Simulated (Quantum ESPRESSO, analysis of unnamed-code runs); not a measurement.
# Vibrations at H_i in LiBr (Fm-3m) from displaced atoms (Quantum ESPRESSO)

Aim: the highest vibrational modes at H_i in LiBr (Fm-3m), charge +1, from forces under small displacements. Model: a cell of 54 host atoms with 1 H put in.

Main program and level: Quantum ESPRESSO 7.5; Quantum ESPRESSO plane-wave DFT, PBE, PseudoDojo 0.4.1 SR PBE standard potentials; relaxation and finite-displacement force constants of a defect supercell.

### Step 1. The starting structure

The cell holds 55 atoms: 27 Li, 27 Br and 1 H. Its edges and angles: a = 11.686 Å, b = 11.686 Å, c = 11.686 Å, α = 60.0°, β = 60.0°, γ = 60.0°. It derives from LiBr. Nearest the centre at fractional (0.417, 0.583, 0.583): H55 at 0.03 Å, Li35 at 1.38 Å, Br28 at 1.38 Å, Br34 at 3.05 Å, Br16 at 3.06 Å, Li47 at 3.07 Å, Li51 at 3.08 Å, Li29 at 3.08 Å. The cell carries charge +1.

The host's cell was relaxed beforehand at this level; the supercell's shortest repeat is 11.7 Å, and it is sampled at the zone centre.

### Step 2. Relaxation

Harmonic modes want a structure without forces; the start is slightly displaced and has no symmetry.

pw.in reads:

```
&CONTROL
  calculation = 'relax'
  prefix = 'pwscf'
  outdir = './tmp'
  pseudo_dir = './pseudo'
  tprnfor = .true.
  disk_io = 'low'
  nstep = 90
  forc_conv_thr = 0.00047
  etot_conv_thr = 0.0001
/
&SYSTEM
  ibrav = 0
  nat = 55
  ntyp = 3
  ecutwfc = 74
  nbnd = 143
  occupations = 'smearing'
  smearing = 'fd'
  degauss = 0.00073499
  tot_charge = 1
  nosym = .true.
/
&ELECTRONS
  conv_thr = 6d-08
  electron_maxstep = 100
  mixing_beta = 0.5
/
&IONS
  ion_dynamics = 'bfgs'
/
ATOMIC_SPECIES
Li     6.9400 Li.upf
Br    79.9040 Br.upf
H      1.0080 H.upf
CELL_PARAMETERS angstrom
   0.0000000000    8.2635144903    8.2635144903
   8.2635144903    0.0000000000    8.2635144903
   8.2635144903    8.2635144903    0.0000000000
ATOMIC_POSITIONS angstrom
Li     0.0000184523    0.0044811831   -0.0041120678
Br     2.7411459525    2.7476847683    2.7396301318
Li     2.7554069841    2.7746080588   -0.0073830978
Br     5.4997025367    5.5163572909    2.7598581352
Li     5.5105908739    5.4950526395   -0.0004387773
Br     8.2739440382    8.2433512721    2.7476405937
Li     2.7259864890   -0.0193430661    2.7268788045
Br     5.5054832932    2.7354931329    5.5130786256
Li     5.5113609265    2.7517008659    2.7167534344
Br     8.2554340968    5.5082821460    5.5107092950
Li     8.2405624538    5.5018433610    2.7398270439
Br    11.0058867618    8.2794279696    5.4968966401
Li     5.5085218346    0.0132658480    5.5002556537
Br     8.2618389610    2.7561617922    8.2644712169
Li     8.2451386529    2.7556469335    5.5293920115
Br    10.9948121502    5.5219004005    8.2653048007
Li    11.0083972645    5.5390159084    5.5204435559
Br    13.7545348169    8.2646322337    8.2721648340
Li    -0.0028317319    2.7647484841    2.7535070703
Br     2.7645135435    5.5305874991    5.4988747264
Li     2.7575519092    5.5020600465    2.7564138563
Br     5.4912017423    8.2548249663    5.5060667206
Li     5.5224911183    8.2806928204    2.7346519132
Br     8.2515948548   11.0277228717    5.4791233634
Li     2.7475572821    2.7530455262    5.5278648848
Br     5.5193507187    5.5041014589    8.2579858519
Li     5.5052567292    5.5318626012    5.5025892860
Br     8.2589592845    8.2688033263    8.2617029336
Li     8.2605552269    8.2468034831    5.5088368382
Br    11.0113656020   11.0355112370    8.2733108178
Li     5.5086475060    2.7645305454    8.2584164470
Br     8.2792963857    5.5089286668   11.0267700557
Li     8.2441510916    5.5142098609    8.2381914285
Br    10.9874893862    8.2589473371   11.0045204063
Li    11.0204801123    8.2971858397    8.2510386426
Br    13.7631649967   11.0211003796   11.0254145197
Li    -0.0026460910    5.5059207052    5.5195466045
Br     2.7623034446    8.2480093528    8.2623267705
Li     2.7550341328    8.2476972209    5.5129072467
Br     5.4961403130   11.0326003210    8.2664056790
Li     5.5103492575   11.0091538951    5.5072305128
Br     8.2335482959   13.7555530384    8.2689570873
Li     2.7225763245    5.5217087880    8.2373230431
Br     5.5203607377    8.2508320348   11.0297041866
Li     5.5109739283    8.2404619662    8.2822517215
Br     8.2851400976   11.0170322468   11.0139105763
Li     8.2611164858   11.0033920355    8.2799932917
Br    11.0098759414   13.7717562943   11.0061198743
Li     5.4996185637    5.4898437829   11.0368753601
Br     8.2612031767    8.2780033146   13.7727240194
Li     8.2530984374    8.2586142114   11.0096158546
Br    11.0181387069   11.0123903178   13.7680253247
Li    10.9973407001   11.0059166315   11.0428301836
Br    13.7624556522   13.7567127436   13.7775840455
H      9.6618704793    8.2417041257    8.2603866626
K_POINTS gamma
```

Run with:

```sh
$ OMP_NUM_THREADS=1 mpirun -n 4 pw.x -in pw.in > pw.out
```

The program printed:

```text
[shortened: banners, details of potentials and solvers, and blank lines are left out]
     gamma-point specific algorithms are used
     bravais-lattice index     =            0
     lattice parameter (alat)  =      22.0840  a.u.
     unit-cell volume          =    7615.8955 (a.u.)^3
     number of atoms/cell      =           55
     number of atomic types    =            3
     number of electrons       =       270.00
     number of Kohn-Sham states=          143
     kinetic-energy cutoff     =      74.0000  Ry
     charge density cutoff     =     296.0000  Ry
     scf convergence threshold =      6.0E-08
     mixing beta               =       0.5000
     number of iterations used =            8  plain     mixing
     energy convergence thresh.=      1.0E-04
     force convergence thresh. =      4.7E-04
     Exchange-correlation= PBE
                           (   1   4   3   4   0   0   0)
     nstep                     =           90
     crystal axes: (cart. coord. in units of alat)
               a(1) = (   0.000000   0.707107   0.707107 )
               a(2) = (   0.707107   0.000000   0.707107 )
               a(3) = (   0.707107   0.707107   0.000000 )
     PseudoPot. # 1 for Li read from file:
     Li.upf
     Pseudo is Norm-conserving, Zval =  3.0
     PseudoPot. # 2 for Br read from file:
     Br.upf
     Pseudo is Norm-conserving + core correction, Zval =  7.0
     PseudoPot. # 3 for H  read from file:
     H.upf
     Pseudo is Norm-conserving, Zval =  1.0
     atomic species   valence    mass     pseudopotential
     Li                3.00     6.94000     Li( 1.00)
     Br                7.00    79.90400     Br( 1.00)
     H                 1.00     1.00800     H ( 1.00)
     No symmetry found
     site n.     atom                  positions (alat units)
         1        Li     tau(   1) = (   0.0000016   0.0003835  -0.0003519  )
         2        Br     tau(   2) = (   0.2345591   0.2351187   0.2344294  )
         3        Li     tau(   3) = (   0.2357795   0.2374225  -0.0006318  )
         4        Br     tau(   4) = (   0.4706081   0.4720333   0.2361603  )
[...]
number of k points=     1  Fermi-Dirac smearing, width (Ry)=  0.0007
                       cart. coord. in units 2pi/alat
        k(    1) = (   0.0000000   0.0000000   0.0000000), wk =   2.0000000
     Dense  grid:   327515 G-vectors     FFT dimensions: ( 125, 125, 125)
     starting charge     270.8763, renormalised to     270.0000
     Self-consistent Calculation
     iteration #  1     ecut=    74.00 Ry     beta= 0.50
     total energy              =   -1245.67921572 Ry
     estimated scf accuracy    <       0.66100696 Ry
     iteration #  2     ecut=    74.00 Ry     beta= 0.50
     total energy              =   -1245.80816312 Ry
     estimated scf accuracy    <       0.06210446 Ry
     iteration #  3     ecut=    74.00 Ry     beta= 0.50
     total energy              =   -1245.82172411 Ry
     estimated scf accuracy    <       0.01326591 Ry
[...]
estimated scf accuracy    <       0.00000745 Ry
     iteration #  7     ecut=    74.00 Ry     beta= 0.50
     total energy              =   -1245.82513394 Ry
     estimated scf accuracy    <       0.00000158 Ry
     iteration #  8     ecut=    74.00 Ry     beta= 0.50
     total energy              =   -1245.82513433 Ry
     estimated scf accuracy    <       0.00000009 Ry
     iteration #  9     ecut=    74.00 Ry     beta= 0.50
     End of self-consistent calculation
          k = 0.0000 0.0000 0.0000 ( 40966 PWs)   bands (ev):
   -43.5584 -43.0224 -42.7717 -42.7664 -42.7136 -42.6961 -42.2813 -42.2728
   -42.2656 -42.2392 -42.2363 -42.2349 -42.2309 -42.2293 -42.2290 -42.2256
   -42.2256 -42.2180 -42.2164 -42.2106 -42.2100 -42.2038 -42.1942 -42.1803
   -42.1779 -42.1634 -42.1375 -15.1311 -11.3024 -11.0982 -11.0929 -11.0694
[...]
the Fermi energy is     3.2557 ev
!    total energy              =   -1245.82513438 Ry
     estimated scf accuracy    <       0.00000001 Ry
     smearing contrib. (-TS)   =       0.00000000 Ry
     internal energy E=F+TS    =   -1245.82513438 Ry
     The total energy is F=E-TS. E is the sum of the following terms:
     one-electron contribution =    -242.13613921 Ry
     hartree contribution      =     177.84228276 Ry
     xc contribution           =    -372.84631739 Ry
     ewald contribution        =    -808.68496053 Ry
     convergence has been achieved in   9 iterations
     Forces acting on atoms (cartesian axes, Ry/au):
     atom    1 type  1   force =     0.00020343    0.00011503   -0.00024115
     atom    2 type  2   force =     0.00187641    0.00013468    0.00052258
     atom    3 type  1   force =    -0.00381358   -0.00440233    0.00005466
     atom    4 type  2   force =    -0.00019772   -0.00089721   -0.00044147
[...]
Total force =     0.187700     Total SCF correction =     0.000297
     BFGS Geometry Optimization
     Energy error            =      3.5E-02 Ry
     Gradient error          =      1.5E-01 Ry/Bohr
     number of scf cycles    =   1
     number of bfgs steps    =   0
     energy             new  =   -1245.8251343777 Ry
     new trust radius        =       0.1459033986 bohr
     new conv_thr            =       0.0000000600 Ry
ATOMIC_POSITIONS (angstrom)
Li               0.0001261016        0.0045420521       -0.0042396795
Br               2.7421389037        2.7477560359        2.7399066666
Li               2.7533889227        2.7722784486       -0.0073541754
Br               5.4995979069        5.5158825088        2.7596245174
[...]
Self-consistent Calculation
[...]
k = 0.0000 0.0000 0.0000 ( 40966 PWs)   bands (ev):
[...]
the Fermi energy is     4.8848 ev
!    total energy              =   -1245.98196799 Ry
[...]
convergence has been achieved in   6 iterations
     Forces acting on atoms (cartesian axes, Ry/au):
[...]
Total force =     0.001972     Total SCF correction =     0.000008
[...]
number of scf cycles    =  66
     number of bfgs steps    =  65
     energy             old  =   -1245.9819617821 Ry
     energy             new  =   -1245.9819679925 Ry
     CASE: energy            _new < energy            _old
     new trust radius        =       0.0108268924 bohr
[...]
ATOMIC_POSITIONS (angstrom)
[...]
Self-consistent Calculation
     iteration #  1     ecut=    74.00 Ry     beta= 0.50
     total energy              =   -1245.98197596 Ry
     estimated scf accuracy    <       0.00000461 Ry
     iteration #  2     ecut=    74.00 Ry     beta= 0.50
     total energy              =   -1245.98197667 Ry
     estimated scf accuracy    <       0.00000074 Ry
     iteration #  3     ecut=    74.00 Ry     beta= 0.50
     total energy              =   -1245.98197678 Ry
     estimated scf accuracy    <       0.00000014 Ry
     iteration #  4     ecut=    74.00 Ry     beta= 0.50
     total energy              =   -1245.98197679 Ry
     estimated scf accuracy    <       0.00000001 Ry
     iteration #  5     ecut=    74.00 Ry     beta= 0.50
     total energy              =   -1245.98197679 Ry
     estimated scf accuracy    <          1.2E-09 Ry
     iteration #  6     ecut=    74.00 Ry     beta= 0.50
     End of self-consistent calculation
          k = 0.0000 0.0000 0.0000 ( 40966 PWs)   bands (ev):
   -42.4482 -42.4369 -42.4169 -42.4104 -42.3946 -42.3943 -42.3657 -42.3436
   -42.3390 -42.3372 -42.3357 -42.3322 -42.3315 -42.3300 -42.3294 -42.3250
   -42.3230 -42.3006 -42.3004 -42.2996 -42.2991 -42.2987 -42.2985 -42.2985
   -42.2980 -42.2536 -42.2523 -12.2372 -11.5571 -11.3294 -11.0901 -11.0671
[...]
the Fermi energy is     4.8839 ev
!    total energy              =   -1245.98197679 Ry
     estimated scf accuracy    <          1.4E-10 Ry
     smearing contrib. (-TS)   =       0.00000000 Ry
     internal energy E=F+TS    =   -1245.98197679 Ry
     The total energy is F=E-TS. E is the sum of the following terms:
     one-electron contribution =    -243.73451596 Ry
     hartree contribution      =     178.83625606 Ry
     xc contribution           =    -372.89384372 Ry
     ewald contribution        =    -808.18987317 Ry
     convergence has been achieved in   6 iterations
     Forces acting on atoms (cartesian axes, Ry/au):
     atom    1 type  1   force =    -0.00014486    0.00004537   -0.00006846
     atom    2 type  2   force =     0.00002128   -0.00017428    0.00026358
     atom    3 type  1   force =     0.00006555    0.00008088   -0.00007804
     atom    4 type  2   force =     0.00029132    0.00007557    0.00017044
[...]
Total force =     0.001882     Total SCF correction =     0.000021
     Energy error            =      8.8E-06 Ry
     Gradient error          =      4.3E-04 Ry/Bohr
     bfgs converged in  67 scf cycles and  66 bfgs steps
     (criteria: energy <  1.0E-04 Ry, force <  4.7E-04 Ry/Bohr)
     End of BFGS Geometry Optimization
     Final energy             =   -1245.9819767934 Ry
Begin final coordinates
ATOMIC_POSITIONS (angstrom)
Li               0.0019837149        0.0179362003       -0.0028253754
Br               2.7420666184        2.8068398013        2.6790720093
Li               2.7430883772        2.5400095912       -0.0003618419
Br               5.4727666094        5.5386112325        2.6788543958
[...]
End final coordinates
   JOB DONE.
```

Run time: 46 min. Hardware: 4 MPI ranks of Arm Neoverse V1, shared host; peak memory 1.4 GiB.

Step by step (22 of 67):

```tsv
step	energy less that of the first step (eV)
0	0.0000
3	-1.1397
6	-1.5548
9	-1.6709
13	-1.7162
16	-1.7342
19	-1.7708
22	-1.8187
25	-1.8904
28	-1.9614
31	-2.0244
35	-2.0910
38	-2.1079
41	-2.1178
44	-2.1257
47	-2.1279
50	-2.1299
53	-2.1307
57	-2.1321
60	-2.1326
63	-2.1335
66	-2.1339
```

The atoms that moved most (Å):

```tsv
atom	dx	dy	dz	length
H55	-0.073	-1.285	-0.001	1.287
Li35	0.309	0.276	0.011	0.415
Li33	-0.267	-0.293	0.024	0.397
Br16	-0.197	0.228	-0.006	0.301
Li5	0.235	0.045	-0.001	0.240
Li3	-0.012	-0.235	0.007	0.235
Li47	0.031	0.230	-0.018	0.233
Li45	-0.208	0.003	-0.020	0.209
```

From the first step to the last the energy fell by 2.134 eV, and the largest move was 1.29 Å (H55).

### Step 3. Displaced atoms

Forces at +u and −u give one row of force constants by a central difference; the threshold is tighter, since small differences of forces are read.

5 atoms, the light atom and those nearest to it (Br16, Br28, Li33, Li35 and H55) are moved by ±0.015 Å along x, y and z, one at a time: 30 runs. The first:

pw.in reads:

```
&CONTROL
  calculation = 'scf'
  prefix = 'pwscf'
  outdir = './tmp'
  pseudo_dir = './pseudo'
  tprnfor = .true.
  disk_io = 'low'
/
&SYSTEM
  ibrav = 0
  nat = 55
  ntyp = 3
  ecutwfc = 74
  nbnd = 143
  occupations = 'smearing'
  smearing = 'fd'
  degauss = 0.00073499
  tot_charge = 1
  nosym = .true.
/
&ELECTRONS
  conv_thr = 1d-09
  electron_maxstep = 100
  mixing_beta = 0.5
  startingpot = 'file'
  startingwfc = 'file'
/
ATOMIC_SPECIES
Li     6.9400 Li.upf
Br    79.9040 Br.upf
H      1.0080 H.upf
CELL_PARAMETERS angstrom
   0.0000000000    8.2635144903    8.2635144903
   8.2635144903    0.0000000000    8.2635144903
   8.2635144903    8.2635144903    0.0000000000
ATOMIC_POSITIONS angstrom
Li     0.0019837149    0.0179362003   -0.0028253754
Br     2.7420666183    2.8068398013    2.6790720093
[... 9 atom lines left out ...]
Br    11.0316097544    8.3216551962    5.5048590773
[... 3 atom lines left out ...]
Br    10.8129794879    5.7494823807    8.2592089113
[... 11 atom lines left out ...]
Br     8.3860387955    8.1572493740    8.2583286796
[... 5 atom lines left out ...]
Br    11.0304584117    8.3206584158   11.0173676975
Li    11.3297890915    8.5730936962    8.2619058066
[... 19 atom lines left out ...]
H      9.5890285515    6.9564701020    8.2597534103
K_POINTS gamma
```

The program printed:

```text
[shortened: banners, details of potentials and solvers, and blank lines are left out]
[banner, memory and clock lines left out]
     gamma-point specific algorithms are used
     bravais-lattice index     =            0
     lattice parameter (alat)  =      22.0840  a.u.
     unit-cell volume          =    7615.8955 (a.u.)^3
     number of atoms/cell      =           55
     number of atomic types    =            3
     number of electrons       =       270.00
     number of Kohn-Sham states=          143
     kinetic-energy cutoff     =      74.0000  Ry
     charge density cutoff     =     296.0000  Ry
     scf convergence threshold =      1.0E-09
     mixing beta               =       0.5000
     number of iterations used =            8  plain     mixing
     Exchange-correlation= PBE
                           (   1   4   3   4   0   0   0)
     crystal axes: (cart. coord. in units of alat)
               a(1) = (   0.000000   0.707107   0.707107 )
[...]
The initial density is read from file :
     ./tmp/pwscf.save/charge-density
     Self-consistent Calculation
     iteration #  1     ecut=    74.00 Ry     beta= 0.50
     total energy              =   -1245.97871927 Ry
     estimated scf accuracy    <       0.01155444 Ry
     iteration #  2     ecut=    74.00 Ry     beta= 0.50
[...]
total energy              =   -1245.98194103 Ry
     estimated scf accuracy    <          1.3E-09 Ry
     iteration #  9     ecut=    74.00 Ry     beta= 0.50
[...]
k = 0.0000 0.0000 0.0000 ( 40966 PWs)   bands (ev):
   -42.4540 -42.4342 -42.4195 -42.4131 -42.3918 -42.3903 -42.3655 -42.3460
[...]
the Fermi energy is     4.8828 ev
!    total energy              =   -1245.98194103 Ry
     estimated scf accuracy    <          6.5E-11 Ry
[...]
convergence has been achieved in   9 iterations
     Forces acting on atoms (cartesian axes, Ry/au):
     atom    1 type  1   force =    -0.00017716    0.00004064   -0.00006840
[...]
Total force =     0.004327     Total SCF correction =     0.000017
```

It took 49 s on 4 MPI ranks; peak memory 1.4 GiB.

Force on H55 when it is itself moved (eV/Å):

```tsv
move	Fx	Fy	Fz
−x	0.0430	-0.0059	-0.0014
+x	-0.0426	0.0142	-0.0014
−y	-0.0099	0.0469	-0.0014
+y	0.0103	-0.0385	-0.0014
−z	0.0001	0.0042	0.0217
+z	0.0001	0.0042	-0.0245
```

The 30 runs took 22 min together.

### Step 4. The modes

The force constants among the moved atoms are symmetrised, corrected on the diagonal by the sum over all atoms, weighted by the masses and diagonalised.

Frequencies (cm⁻¹): 41, 64, 66, 70, 73, 144, 146, 205, 250, 260, 267, 286, 647, 772, 986.

The highest, neighbours within 1.3 cm⁻¹ together:

```tsv
mode (cm⁻¹)	modes	mostly on	share
986	1	H55	0.98
772	1	H55	0.98
647	1	H55	0.99
286	1	2 Li atoms	1.00
267	1	2 Li atoms	1.00
260	1	2 Li atoms	0.98
250	1	2 Li atoms	0.98
205	1	2 Br atoms	1.00
```

With one mass changed (modes that lie mostly on that atom and can be followed):

```tsv
atom	new mass (u)	mode (cm⁻¹)	with the new mass (cm⁻¹)	old over new
H55	2.014	986	706	1.396
H55	2.014	772	551	1.401
H55	2.014	647	460	1.408
```

### Step 5. Results

```json
{
 "atoms displaced": "5",
 "highest modes": "986, 772, 647, 286 cm⁻¹",
 "highest mode lies on": "H55, share 0.98"
}
```

In words: The highest mode lies at 986 cm⁻¹, with a share of 0.98 on H55. In the relaxed cell the nearest neighbours of H55 are Br28 at 1.70 Å, Br16 at 1.71 Å and Li33 at 2.37 Å. A mass of 2.01 u on H55 moves the 986 cm⁻¹ mode to 706 cm⁻¹, a ratio of 1.396 against 1.414 for the atom alone on a fixed wall. The host's spectrum isn't part of this session; modes inside it are discrete here only because the other atoms are held. The runs told in this session's steps took 69 min of wall time together, on 4 MPI ranks. Limits: harmonic modes at zero temperature, one cell at the zone centre, and PBE's own bond lengths, which move frequencies by a few per cent; hydrogen in a bridge or a short hydrogen bond is strongly anharmonic, and modes on the outer displaced atoms depend on the cut.

[Logs are printed without paths, hosts, clocks, repeated set-up lines and the standing remarks that a program may print on its own settings, such as how far it seeks lower states.]

[Hosts, paths, dates, database ids (printed as entryN), source tags and the programs' standing remarks are cut or masked in the printed files.]
